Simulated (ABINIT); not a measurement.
**Pt (Fm-3m): phonons and their coupling to the electrons**

How strong is the electron-phonon coupling in Pt (Fm-3m)?

Program: ABINIT 10.8.3. Level of theory: DFT LDA, scalar-relativistic, plane waves, PseudoDojo norm-conserving pseudopotentials. Results are calculated unless marked as measured.

Most raw output is cut from this account.

**1. The structure**

The structure is cubic, space group Fm-3m (No. 225). The conventional cell has a = 3.922 Å, b = 3.922 Å, c = 3.922 Å, α = 90.00°, β = 90.00°, γ = 90.00°. Nearest to Pt lie 12 Pt at 2.77 Å.

**2. A probe with smearing**

A first run with smearing and empty bands tells whether the crystal has a gap, which decides between fixed occupations and smearing later on.

probe.abi reads:

```
# ground state
tolvrs 1.0d-08
prtden 1
prtwf 1

# basis, mesh and filling
ecut 38.0
ngkpt 8 8 8
nshiftk 1
shiftk 0.0 0.0 0.0
istwfk *1
occopt 7
tsmear 0.005
nband 15
nstep 100
diemac 9.0
prtebands 0
prtgsr 0

# cell and atoms
acell 3*1.0 Angstrom
rprim 
    0.0 1.9609 1.9609
    1.9609 0.0 1.9609
    1.9609 1.9609 0.0
ntypat 1
znucl 78
natom 1
typat 1
xred 
    0.0 0.0 0.0
pp_dirpath "./pseudo"
pseudos "Pt.upf"
```

Started as:

```
> OMP_NUM_THREADS=1 mpirun -n 8 abinit probe.abi > probe.log
```

Elapsed: 2.9 s, on 8 MPI ranks of Arm Neoverse V2, shared host; 22 s of CPU time.

This step gave:

```yaml
volume_per_atom: 15.08 Å³
pressure: -8.146 GPa
gap_on_the_k_mesh: 0 eV
```

No gap opens on this mesh, so smearing is kept; the printed pressure holds the stress of the finite basis too.

**3. Relaxation**

The harmonic expansion needs vanishing forces, and a free crystal bears no stress, so cell and atoms are brought to rest. Stress is more sensitive to the basis than forces are: the last 3 Ha under the cutoff are smoothed with ecutsm, and the cutoff is raised above that of the later runs.

relax.abi reads:

```
# relaxation
ionmov 2
optcell 2
dilatmx 1.08
ntime 40
tolmxf 1.0d-05
tolvrs 1.0d-14
prtwf 0
prtden 0
chksymtnons 0

# basis, mesh and filling
ecut 47.0
ecutsm 3.0
ngkpt 12 12 12
nshiftk 1
shiftk 0.0 0.0 0.0
istwfk *1
occopt 7
tsmear 0.01
nband 15
nstep 100
diemac 1000000.0
prtebands 0
prtgsr 0

# cell and atoms
acell 3*1.0 Angstrom
rprim 
    0.0 1.9609 1.9609
    1.9609 0.0 1.9609
    1.9609 1.9609 0.0
ntypat 1
znucl 78
natom 1
typat 1
xred 
    0.0 0.0 0.0
pp_dirpath "./pseudo"
pseudos "Pt.upf"
```

Started as:

```
> OMP_NUM_THREADS=1 mpirun -n 8 abinit relax.abi > relax.log
```

Run time: 26 s. Hardware: 8 MPI ranks.

Step by step:

```tsv
step	energy less that of the first step (eV)	largest force (eV/Å)	volume (Å³)
1	0.0000	0.0000	15.08
2	-0.0066	0.0000	14.79
3	-0.0067	0.0000	14.75
4	-0.0067	0.0000	14.75
```

```tsv
conventional cell, symmetrised	before	after	change
a (Å)	3.922	3.893	-0.7 %
b (Å)	3.922	3.893	-0.7 %
c (Å)	3.922	3.893	-0.7 %
volume (Å³/atom)	15.08	14.75	-2.2 %
```

Final coordinates:

```xyz
1
Lattice="0.0000 1.9465 1.9465 1.9465 0.0000 1.9465 1.9465 1.9465 0.0000" Properties=species:S:1:pos:R:3 pbc="T T T"
Pt    0.0000    0.0000    0.0000
```

Read from the output:

| Item | Value |
| --- | --- |
| volume per atom | 14.75 Å³ |
| pressure | -1.48e-4 GPa |

The volume changes by -2.2 % in this run and stands -2.2 % from the first cell.

**4. Ground state**

The response is built on these wavefunctions, so the potential is converged far more tightly than an energy would need. Smearing stays on, as the first look found no gap above 0.3 eV.

gs.abi reads:

```
# ground state
tolvrs 1.0d-16
prtden 1
prtwf 1

# basis, mesh and filling
ecut 38.0
ngkpt 12 12 12
nshiftk 1
shiftk 0.0 0.0 0.0
istwfk *1
occopt 7
tsmear 0.01
nband 15
nstep 100
diemac 1000000.0
prtebands 0
prtgsr 0

# cell and atoms
acell 3*1.0 Angstrom
rprim 
    0.0 1.946538978 1.946538978
    1.946538978 0.0 1.946538978
    1.946538978 1.946538978 0.0
ntypat 1
znucl 78
natom 1
typat 1
xred 
    0.0 0.0 0.0
pp_dirpath "./pseudo"
pseudos "Pt.upf"
```

Started as:

```
> OMP_NUM_THREADS=1 mpirun -n 8 abinit gs.abi > gs.log
```

Elapsed: 6.1 s, on 8 MPI ranks; 48 s of CPU time.

Numbers from this step:

| Property | Result |
| --- | --- |
| pressure | -0.8029 GPa |

The cell stands at -0.80 GPa: the relaxation ran with a smoothed and higher cutoff, and the difference is a stress of the finite basis.

**5. Zone-centre response**

At q = 0 one unit cell holds all displacements. The response is solved for single atoms along the cell's directions, and symmetry skips those that follow from others. The crystal is treated as a metal, which screens a static field, so no field response is asked.

dfpt_gamma.abi reads:

```

# common to the responses
getwfk_filepath "gso_WFK"
kptopt 2
nqpt 1
qpt 0.0 0.0 0.0
asr 0
chneut 0

# displacements
rfphon 1
rfatpol 1 1
rfdir 1 1 1
tolvrs 1.0d-10
prtwf 0
prtpot 1

# basis, mesh and filling
ecut 38.0
ngkpt 12 12 12
nshiftk 1
shiftk 0.0 0.0 0.0
istwfk *1
occopt 7
tsmear 0.01
nband 15
nstep 100
diemac 1000000.0
prtebands 0
prtgsr 0

# cell and atoms
acell 3*1.0 Angstrom
rprim 
    0.0 1.946538978 1.946538978
    1.946538978 0.0 1.946538978
    1.946538978 1.946538978 0.0
ntypat 1
znucl 78
natom 1
typat 1
xred 
    0.0 0.0 0.0
pp_dirpath "./pseudo"
pseudos "Pt.upf"
```

Started as:

```
> OMP_NUM_THREADS=1 mpirun -n 8 abinit dfpt_gamma.abi > dfpt_gamma.log
```

The job ended after 19 s (8 MPI ranks; 2.5 min of CPU time).

With one atom there are acoustic modes alone, which should vanish; they come out at 4.98 cm⁻¹ in size, the error that the sum rule removes later.

**6. Phonons on a q mesh**

Linear response treats each wavevector of the 4×4×4 mesh in the unit cell; the first-order potentials are kept for the electron-phonon matrix elements.

dfpt_q.abi reads:

```
ndtset 7

# wavevectors
qpt1 0.25 0.0 0.0
qpt2 0.5 0.0 0.0
qpt3 0.25 0.25 0.0
qpt4 0.5 0.25 0.0
qpt5 -0.25 0.25 0.0
qpt6 0.5 0.5 0.0
qpt7 -0.25 0.5 0.25

# displacements
getwfk_filepath "gso_WFK"
getwfq_filepath "gso_WFK"
kptopt 3
nqpt 1
rfphon 1
rfatpol 1 1
rfdir 1 1 1
tolvrs 1.0d-10
prtwf 0
prtpot 1

# basis, mesh and filling
ecut 38.0
ngkpt 12 12 12
nshiftk 1
shiftk 0.0 0.0 0.0
istwfk *1
occopt 7
tsmear 0.01
nband 15
nstep 100
diemac 1000000.0
prtebands 0
prtgsr 0

# cell and atoms
acell 3*1.0 Angstrom
rprim 
    0.0 1.946538978 1.946538978
    1.946538978 0.0 1.946538978
    1.946538978 1.946538978 0.0
ntypat 1
znucl 78
natom 1
typat 1
xred 
    0.0 0.0 0.0
pp_dirpath "./pseudo"
pseudos "Pt.upf"
```

Started as:

```
> OMP_NUM_THREADS=1 mpirun -n 8 abinit dfpt_q.abi > dfpt_q.log
```

The job ended after 22 min (8 MPI ranks).

This step gave:

```
lowest mode on the q mesh (acoustic ones at the zone centre apart) : 56.4 cm⁻¹
```

Frequencies (cm⁻¹) before the sum rule at the irreducible wavevectors but Γ, which is solved apart; negative means imaginary. Frequencies by wavevector:

```tsv
q (fractions)	star	mode 1	mode 2	mode 3
0.25 0 0	8	56.4	56.4	139.5
0.5 0 0	4	95.26	95.26	202.3
0.25 0.25 0	6	81.96	81.96	143.6
0.5 0.25 0	24	111.3	120.3	183.9
-0.25 0.25 0	12	79.82	119.1	172.8
0.5 0.5 0	3	131.8	131.8	196.6
-0.25 0.5 0.25	6	115.2	159.4	159.4
```

**7. Dispersion**

anaddb transforms the dynamical matrices to force constants and back along the path; points of the mesh come back as solved, but for the sum rule and, in polar crystals, the LO-TO term at Γ; the rest is interpolation.

anaddb.abi reads:

```
ddb_filepath "all_DDB"
output_file "anaddb.abo"
outdata_prefix "anaddb"
ifcflag 1
ngqpt 4 4 4
nqshft 1
q1shft 0.0 0.0 0.0
asr 1
chneut 0
dipdip 0
dipquad 0
quadquad 0
enunit 0
eivec 0
nph1l 62
qph1l 
    0.0 0.0 0.0 1.0
    0.05 0.0 0.05 1.0
    0.1 0.0 0.1 1.0
    0.15 0.0 0.15 1.0
    0.2 0.0 0.2 1.0
    0.25 0.0 0.25 1.0
    0.3 0.0 0.3 1.0
    0.35 0.0 0.35 1.0
    0.4 0.0 0.4 1.0
    0.45 0.0 0.45 1.0
    0.5 0.0 0.5 1.0
    0.5125 0.025 0.5125 1.0
    0.525 0.05 0.525 1.0
    0.5375 0.075 0.5375 1.0
    0.55 0.1 0.55 1.0
    0.5625 0.125 0.5625 1.0
    0.575 0.15 0.575 1.0
    0.5875 0.175 0.5875 1.0
    0.6 0.2 0.6 1.0
    0.6125 0.225 0.6125 1.0
    0.625 0.25 0.625 1.0
    0.375 0.375 0.75 1.0
    0.3375 0.3375 0.675 1.0
    0.3 0.3 0.6 1.0
    0.2625 0.2625 0.525 1.0
    0.225 0.225 0.45 1.0
    0.1875 0.1875 0.375 1.0
    0.15 0.15 0.3 1.0
    0.1125 0.1125 0.225 1.0
    0.075 0.075 0.15 1.0
    0.0375 0.0375 0.075 1.0
    0.0 0.0 0.0 1.0
    0.05 0.05 0.05 1.0
    0.1 0.1 0.1 1.0
    0.15 0.15 0.15 1.0
    0.2 0.2 0.2 1.0
    0.25 0.25 0.25 1.0
    0.3 0.3 0.3 1.0
    0.35 0.35 0.35 1.0
    0.4 0.4 0.4 1.0
    0.45 0.45 0.45 1.0
    0.5 0.5 0.5 1.0
    0.5 0.475 0.525 1.0
    0.5 0.45 0.55 1.0
    0.5 0.425 0.575 1.0
    0.5 0.4 0.6 1.0
    0.5 0.375 0.625 1.0
    0.5 0.35 0.65 1.0
    0.5 0.325 0.675 1.0
    0.5 0.3 0.7 1.0
    0.5 0.275 0.725 1.0
    0.5 0.25 0.75 1.0
    0.5 0.225 0.725 1.0
    0.5 0.2 0.7 1.0
    0.5 0.175 0.675 1.0
    0.5 0.15 0.65 1.0
    0.5 0.125 0.625 1.0
    0.5 0.1 0.6 1.0
    0.5 0.075 0.575 1.0
    0.5 0.05 0.55 1.0
    0.5 0.025 0.525 1.0
    0.5 0.0 0.5 1.0
```

mrgddb.in reads:

```
all_DDB
merged
8
dfpt_gammao_DDB
dfpt_qo_DS1_DDB
dfpt_qo_DS2_DDB
dfpt_qo_DS3_DDB
dfpt_qo_DS4_DDB
dfpt_qo_DS5_DDB
dfpt_qo_DS6_DDB
dfpt_qo_DS7_DDB
```

Started as:

```
> mrgddb < mrgddb.in > mrgddb.log
> OMP_NUM_THREADS=1 anaddb anaddb.abi > anaddb.log
```

The job ended after 0.53 s (1 thread).

This step gave:

```
lowest frequency on the path : 0 cm⁻¹
```

Anaddb. The phonon branches at the labelled points (cm⁻¹):

```tsv
point	branch 1	branch 2	branch 3
Γ	0	0	0
halfway	82	82	144
X	132	132	197
halfway	128	135	190
U	118	148	174
jump to K	118	148	174
halfway	57	87	156
Γ	0	0	0
halfway	57	57	140
L	95	95	202
halfway	103	126	184
W	115	160	160
halfway	124	139	185
X	132	132	197
```

All branches are real along the path.

**8. Sums over the zone**

Sums over the zone need many more wavevectors than were solved, so the interpolation is sampled on a dense mesh.

anaddb.abi reads:

```
ddb_filepath "all_DDB"
output_file "anaddb.abo"
outdata_prefix "anaddb"
ifcflag 1
ngqpt 4 4 4
nqshft 1
q1shft 0.0 0.0 0.0
asr 1
chneut 0
dipdip 0
dipquad 0
quadquad 0
prtdos 2
ng2qpt 20 20 20
dosdeltae 4.5563e-06
ntemper 11
temperinc 100.0
tempermin 0.0
```

Started as:

```
> OMP_NUM_THREADS=1 anaddb anaddb.abi > anaddb.log
```

Elapsed: 0.66 s, on 1 thread.

Numbers from this step:

```
share of modes beyond 3i cm⁻¹ on the dense interpolated mesh : 0
zero-point energy per atom                                   : 23.17 meV
heat capacity at 300 K                                       : 24.14 J/(mol atoms K)
vibrational entropy at 300 K                                 : 39.90 J/(mol atoms K)
```

Tetrahedra. The phonon density of states by wavenumber; read off at these points:

wavenumber (cm⁻¹), phonon density of states (1/cm⁻¹/cell) and a bar:
```
      0.0     0.0000 
     10.0     0.0002 
     20.0     0.0011 #
     30.0     0.0025 ##
     40.0     0.0041 ###
     50.0     0.0060 #####
     60.0     0.0082 ######
     70.0     0.0111 #########
     80.0     0.0152 ############
     90.0     0.0221 #################
     97.0     0.0349 ###########################
    100.0     0.0345 ###########################
    110.0     0.0331 ##########################
    120.0     0.0252 ####################
    130.0     0.0199 ################
    140.0     0.0166 #############
    150.0     0.0127 ##########
    160.0     0.0054 ####
    170.0     0.0217 #################
    180.0     0.0385 ##############################
    190.0     0.0155 ############
    200.0     0.0028 ##
    210.0     0.0000
```

Harmonic thermodynamic functions per atom, summed over the density of states scaled to three modes an atom; melting is ignored. Thermodynamic functions:

```tsv
T (K)	F_vib (meV/atom)	S (J/mol-atom/K)	C_V (J/mol-atom/K)
0	23.17	0	0
50	22.38	5.079	10.24
100	17.03	15.41	18.99
200	-7.29	30.28	23.19
300	-43.95	39.9	24.14
400	-89.1	46.9	24.49
500	-140.7	52.38	24.65
600	-197.3	56.88	24.74
700	-258.3	60.7	24.79
800	-323	64.01	24.83
900	-390.9	66.94	24.85
1000	-461.6	69.56	24.87
```

At 300 K the heat capacity has reached 97 % of the Dulong-Petit value.

**9. Levels on a dense mesh**

The coupling is a sum over pairs of states at the Fermi level and needs a much denser mesh than the density does.

nscf.abi reads:

```
# bands on a dense mesh
iscf -2
getden_filepath "gso_DEN"
tolwfr 1.0d-16
nbdbuf 2
prtwf 1

# basis, mesh and filling
ecut 38.0
ngkpt 24 24 24
nshiftk 1
shiftk 0.0 0.0 0.0
istwfk *1
occopt 7
tsmear 0.01
nband 15
nstep 100
diemac 1000000.0
prtebands 0
prtgsr 0

# cell and atoms
acell 3*1.0 Angstrom
rprim 
    0.0 1.946538978 1.946538978
    1.946538978 0.0 1.946538978
    1.946538978 1.946538978 0.0
ntypat 1
znucl 78
natom 1
typat 1
xred 
    0.0 0.0 0.0
pp_dirpath "./pseudo"
pseudos "Pt.upf"
```

Started as:

```
> OMP_NUM_THREADS=1 mpirun -n 8 abinit nscf.abi > nscf.log
```

It took 19 s on 8 MPI ranks.

**10. Coupling on the Fermi surface**

The double-delta sum over the Fermi surface is done by tetrahedra, which need no width.

eph.abi reads:

```
# electron-phonon driver
optdriver 7
eph_task 1
getwfk_filepath "nscfo_WFK"
getddb_filepath "all_DDB"
getdvdb_filepath "all_DVDB"
ddb_ngqpt 4 4 4
eph_intmeth 2
eph_fsewin 0.15
symdynmat 0
dipdip 0
dipquad 0
quadquad 0
ph_ngqpt 12 12 12
ph_nqshift 1
ph_qshift 0.0 0.0 0.0
ph_intmeth 1
ph_smear 3.0 meV
ph_ndivsm 8
ph_nqpath 3
ph_qpath 
    0.0 0.0 0.0
    0.5 0.0 0.5
    0.625 0.25 0.625
prtphdos 0

# basis, mesh and filling
ecut 38.0
ngkpt 24 24 24
nshiftk 1
shiftk 0.0 0.0 0.0
istwfk *1
occopt 7
tsmear 0.01
nband 15
nstep 100
diemac 1000000.0
prtebands 0
prtgsr 0

# cell and atoms
acell 3*1.0 Angstrom
rprim 
    0.0 1.946538978 1.946538978
    1.946538978 0.0 1.946538978
    1.946538978 1.946538978 0.0
ntypat 1
znucl 78
natom 1
typat 1
xred 
    0.0 0.0 0.0
pp_dirpath "./pseudo"
pseudos "Pt.upf"
```

Started as:

```
> mrgdv merge all_DVDB dfpt_gammao_POT1 dfpt_qo_DS1_POT1 dfpt_qo_DS1_POT2 dfpt_qo_DS2_POT1 dfpt_qo_DS2_POT2 dfpt_qo_DS3_POT1 dfpt_qo_DS4_POT1 dfpt_qo_DS4_POT2 dfpt_qo_DS4_POT3 dfpt_qo_DS5_POT1 dfpt_qo_DS5_POT3 dfpt_qo_DS6_POT1 dfpt_qo_DS7_POT1 dfpt_qo_DS7_POT2
> OMP_NUM_THREADS=1 mpirun -n 8 abinit eph.abi > eph.log
```

The job ended after 73 s (8 MPI ranks; 9.7 min of CPU time).

Numbers from this step:

- electron-phonon coupling constant: 0.4907
- density of states at the Fermi level: 2.067 states/eV/cell
- logarithmic mean frequency weighted by the coupling: 155.3 K

Couplings of single modes at the solved wavevectors; frequencies and widths converted from Hartree. Mode couplings:

```tsv
q (fractions)	mode	frequency (cm⁻¹)	lambda	linewidth (GHz)
0.25 0 0	1	56.6	0.2734	21.15
0.25 0 0	2	56.6	0.2732	21.14
0.25 0 0	3	139.6	0.1526	71.74
0.5 0 0	1	95.4	0.1604	35.23
0.5 0 0	2	95.4	0.1588	34.89
0.5 0 0	3	202.4	0.044	43.49
0.25 0.25 0	1	82.1	0.1141	18.58
0.25 0.25 0	2	82.1	0.1142	18.59
0.25 0.25 0	3	143.7	0.1965	97.95
0.5 0.25 0	1	111.5	0.0917	27.49
0.5 0.25 0	2	120.4	0.1737	60.74
0.5 0.25 0	3	183.9	0.0412	33.67
-0.25 0.25 0	1	80	0.357	55.11
-0.25 0.25 0	2	119.2	0.174	59.64
-0.25 0.25 0	3	172.9	0.0917	66.2
0.5 0.5 0	1	131.9	0.3666	154
0.5 0.5 0	2	131.9	0.3677	154.5
0.5 0.5 0	3	196.6	0.6802	634.8
-0.25 0.5 0.25	1	115.3	0.3239	104
-0.25 0.5 0.25	2	159.5	0.0661	40.6
-0.25 0.5 0.25	3	159.5	0.0661	40.61
```

ω_log is not in the output file: it is worked out here from the mode couplings with the weights of the stars. The run also writes an interpolated α²F; it is smeared by 3 meV, which distorts soft spectra, and is not used here.

λ sums to 0.49 on the q mesh, where the acoustic modes at Γ count as zero; the strongest single coupling, 0.68, is that of mode 3 at q = (0.5 0.5 0) (the Gaussian sums give totals of 0.36 and 0.27), a spike that the Gaussian sums don't show.

**11. Coupling on the Fermi surface**

The same sum with Gaussians of 0.14 eV shows how far λ hangs on the way of summing.

eph.abi, as its differences from that of step 10:

```diff
@@ -7,3 +7,4 @@
 ddb_ngqpt 4 4 4
-eph_intmeth 2
+eph_intmeth 1
+eph_fsmear 0.005
 eph_fsewin 0.15
```

Started as:

```
> OMP_NUM_THREADS=1 mpirun -n 8 abinit eph.abi > eph.log
```

It took 2 min on 8 MPI ranks; 16 min of CPU time.

This step gave:

```
electron-phonon coupling constant                   : 0.3572
logarithmic mean frequency weighted by the coupling : 146.7 K
```

Couplings of single modes at the solved wavevectors; frequencies and widths converted from Hartree. Mode couplings:

```tsv
q (fractions)	mode	frequency (cm⁻¹)	lambda	linewidth (GHz)
0.25 0 0	1	56.6	0.215	16.64
0.25 0 0	2	56.6	0.215	16.64
0.25 0 0	3	139.6	0.0748	35.16
0.5 0 0	1	95.4	0.1136	24.94
0.5 0 0	2	95.4	0.1136	24.94
0.5 0 0	3	202.4	0.0287	28.38
0.25 0.25 0	1	82.1	0.1192	19.39
0.25 0.25 0	2	82.1	0.1192	19.39
0.25 0.25 0	3	143.7	0.0906	45.15
0.5 0.25 0	1	111.5	0.0942	28.26
0.5 0.25 0	2	120.4	0.1683	58.85
0.5 0.25 0	3	183.9	0.0357	29.12
-0.25 0.25 0	1	80	0.2889	44.61
-0.25 0.25 0	2	119.2	0.1421	48.69
-0.25 0.25 0	3	172.9	0.0595	42.91
0.5 0.5 0	1	131.9	0.1184	49.73
0.5 0.5 0	2	131.9	0.1184	49.73
0.5 0.5 0	3	196.6	0.0506	47.22
-0.25 0.5 0.25	1	115.3	0.1987	63.78
-0.25 0.5 0.25	2	159.5	0.0606	37.19
-0.25 0.5 0.25	3	159.5	0.0606	37.19
```

ω_log is not in the output file: it is worked out here from the mode couplings with the weights of the stars. The run also writes an interpolated α²F; it is smeared by 3 meV, which distorts soft spectra, and is not used here.

λ sums to 0.36 on the q mesh, where the acoustic modes at Γ count as zero, against 0.49 by tetrahedra; the strongest single coupling, 0.29, is that of mode 1 at q = (-0.25 0.25 0).

**12. Electron-phonon sums**

The same sum with Gaussians of 0.27 eV shows how far λ hangs on the way of summing.

eph.abi, as its differences from that of step 11:

```diff
@@ -8,3 +8,3 @@
 eph_intmeth 1
-eph_fsmear 0.005
+eph_fsmear 0.01
 eph_fsewin 0.15
```

The job ended after 2 min (8 MPI ranks).

Numbers from this step:

```yaml
electron_phonon_coupling_constant: 0.2735
logarithmic_mean_frequency_weighted_by_the_coupling: 147.2 K
```

Couplings of single modes at the solved wavevectors; frequencies and widths converted from Hartree. Mode couplings:

```tsv
q (fractions)	mode	frequency (cm⁻¹)	lambda	linewidth (GHz)
0.25 0 0	1	56.6	0.1648	12.75
0.25 0 0	2	56.6	0.1648	12.75
0.25 0 0	3	139.6	0.0535	25.15
0.5 0 0	1	95.4	0.0729	16.01
0.5 0 0	2	95.4	0.0729	16.01
0.5 0 0	3	202.4	0.0186	18.41
0.25 0.25 0	1	82.1	0.1005	16.36
0.25 0.25 0	2	82.1	0.1005	16.36
0.25 0.25 0	3	143.7	0.068	33.9
0.5 0.25 0	1	111.5	0.0785	23.53
0.5 0.25 0	2	120.4	0.1362	47.64
0.5 0.25 0	3	183.9	0.0293	23.96
-0.25 0.25 0	1	80	0.2016	31.13
-0.25 0.25 0	2	119.2	0.0963	33
-0.25 0.25 0	3	172.9	0.0396	28.6
0.5 0.5 0	1	131.9	0.0821	34.51
0.5 0.5 0	2	131.9	0.0821	34.51
0.5 0.5 0	3	196.6	0.0354	33.08
-0.25 0.5 0.25	1	115.3	0.166	53.28
-0.25 0.5 0.25	2	159.5	0.0552	33.91
-0.25 0.5 0.25	3	159.5	0.0552	33.91
```

ω_log is not in the output file: it is worked out here from the mode couplings with the weights of the stars. The run also writes an interpolated α²F; it is smeared by 3 meV, which distorts soft spectra, and is not used here.

λ sums to 0.27 on the q mesh, where the acoustic modes at Γ count as zero, against 0.49 by tetrahedra; the strongest single coupling, 0.20, is that of mode 1 at q = (-0.25 0.25 0).

**13. The ways of summing compared**

On a dense enough mesh, tetrahedra and narrow Gaussians give the same coupling.

λ by way of summing:

```tsv
Fermi-surface sums	lambda (q mesh)	ω_log (K)	CPU time (s)
tetrahedra	0.4907	155.3	583.9
Gaussian 0.005 Ha	0.3572	146.7	961.2
Gaussian 0.01 Ha	0.2735	147.2	958.1
```

An estimate of Tc was made after this but is left out: it hangs exponentially on λ, which these sums or this cell don't settle.

On the q mesh λ spans 0.27 to 0.49, so the value hangs on the way of summing and is not settled.

**14. What came out**

- space group after relaxation: Fm-3m
- volume per atom: 14.8 Å³
- q mesh: 4×4×4
- lowest mode on the q mesh (acoustic ones at the zone centre apart): 56.4 cm⁻¹
- zero-point energy per atom: 23.2 meV
- heat capacity at 300 K: 24.1 J/(mol atoms K)
- vibrational entropy at 300 K: 39.9 J/(mol atoms K)
- electron-phonon coupling constant: 0.491
- logarithmic mean frequency weighted by the coupling: 155.3 K
- density of states at the Fermi level: 2.07 states/eV/cell
- imaginary modes on the q mesh: none

These meshes don't fix the electron-phonon coupling of Pt (Fm-3m): λ on the q mesh runs from 0.27 to 0.49 with the way of summing, weak coupling throughout. Pt (Fm-3m) is dynamically stable on the 4×4×4 mesh; its spectrum reaches 202 cm⁻¹. The base run prints -0.80 GPa, mostly the error of a finite basis; the relaxation, with a smoothed and higher cutoff, had brought the cell to rest. These are harmonic frequencies at zero temperature: anharmonic shifts and linewidths and thermal expansion are left out. Spin-orbit coupling is left out, which can matter for the heavy elements here. In a metal the frequencies hang on the k mesh and the smearing, most of all near Kohn anomalies.

[Host names and launcher messages were left out of these logs when they were recorded.]

[Logs are printed without paths, hosts, clocks, repeated set-up lines and the standing remarks that a program may print on its own settings, such as how far it seeks lower states.]

[Hosts, paths, dates, database ids (printed as entryN), source tags and the programs' standing remarks are cut or masked in the printed files.]
